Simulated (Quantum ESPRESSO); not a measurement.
## GaAs: electronic free energy of the static lattice less the lowest against volume, fitted and tested on a withheld row

System: GaAs, 1 Ga and 1 As in the cell, space group F-43m. From the study “GaAs (F-43m): how pressure shifts the optical phonon”.

Method: DFT LDA, scalar-relativistic, plane waves, GBRV ultrasoft pseudopotentials (Quantum ESPRESSO 7.5). Settings shared by all rows: cutoff 50 Ry, 10×10×10 k-mesh, fixed occupations, SCF threshold 1.00e-12 Ry.

Each row is one run; the cell is scaled evenly and the fractional positions agree within 0.0002.

Computed values, one withheld (times on 4 MPI ranks of Arm Neoverse V2, shared host):

| volume (Å³/atom) | electronic free energy of the static lattice less the lowest (meV/atom) | time |
| --- | --- | --- |
| 20.741 | 22.13 | 11 s |
| 21.403 | ? | 12 s |
| 22.065 | 0.00 | 11 s |
| 22.727 | 3.75 | 12 s |
| 23.389 | 15.39 | 13 s |

**Question.** What electronic free energy of the static lattice less the lowest should the row at volume = 21.403 Å³/atom hold? Fit a suitable law to the other rows.

**Law.** Energy against volume follows the Birch–Murnaghan form, which is a polynomial in the Eulerian strain: second order (which fixes B′ at 4), a parabola in t = (V/22.065)^(−2/3) − 1. In symbols, E = c0 + c1 t + c2 t², with electronic free energy of the static lattice less the lowest in meV/atom.

**Fit.** Least squares on 4 rows gives c0 = 0.030153, c1 = 37.3309 and c2 = 11570.3.

| volume (Å³/atom) | t | computed | fit | computed − fit |
| --- | --- | --- | --- | --- |
| 20.741 | 0.042116 | 22.13 | 22.126 | 0.004 |
| 22.065 | 0 | 0.00 | 0.030 | -0.030 |
| 22.727 | -0.019514 | 3.75 | 3.708 | 0.042 |
| 23.389 | -0.038104 | 15.39 | 15.407 | -0.017 |

The slope vanishes at t = -0.001613, so the minimum lies at V = 22.065 × (1 + t)^(−3/2) = 22.12 Å³/atom. There B = V d²E/dV² = (4/9)(1 + t)² (d²E/dt²) / V = 74.3 GPa.

**Prediction.** At volume = 21.403 Å³/atom, t = 0.020515, so the law predicts 5.666 meV/atom. The computed value is 5.55 meV/atom, 0.116 below the prediction. The row lies between fitted rows, so this is an interpolation.

[Hosts, paths, dates, database ids (printed as entryN), source tags and the programs' standing remarks are cut or masked in the printed files.]
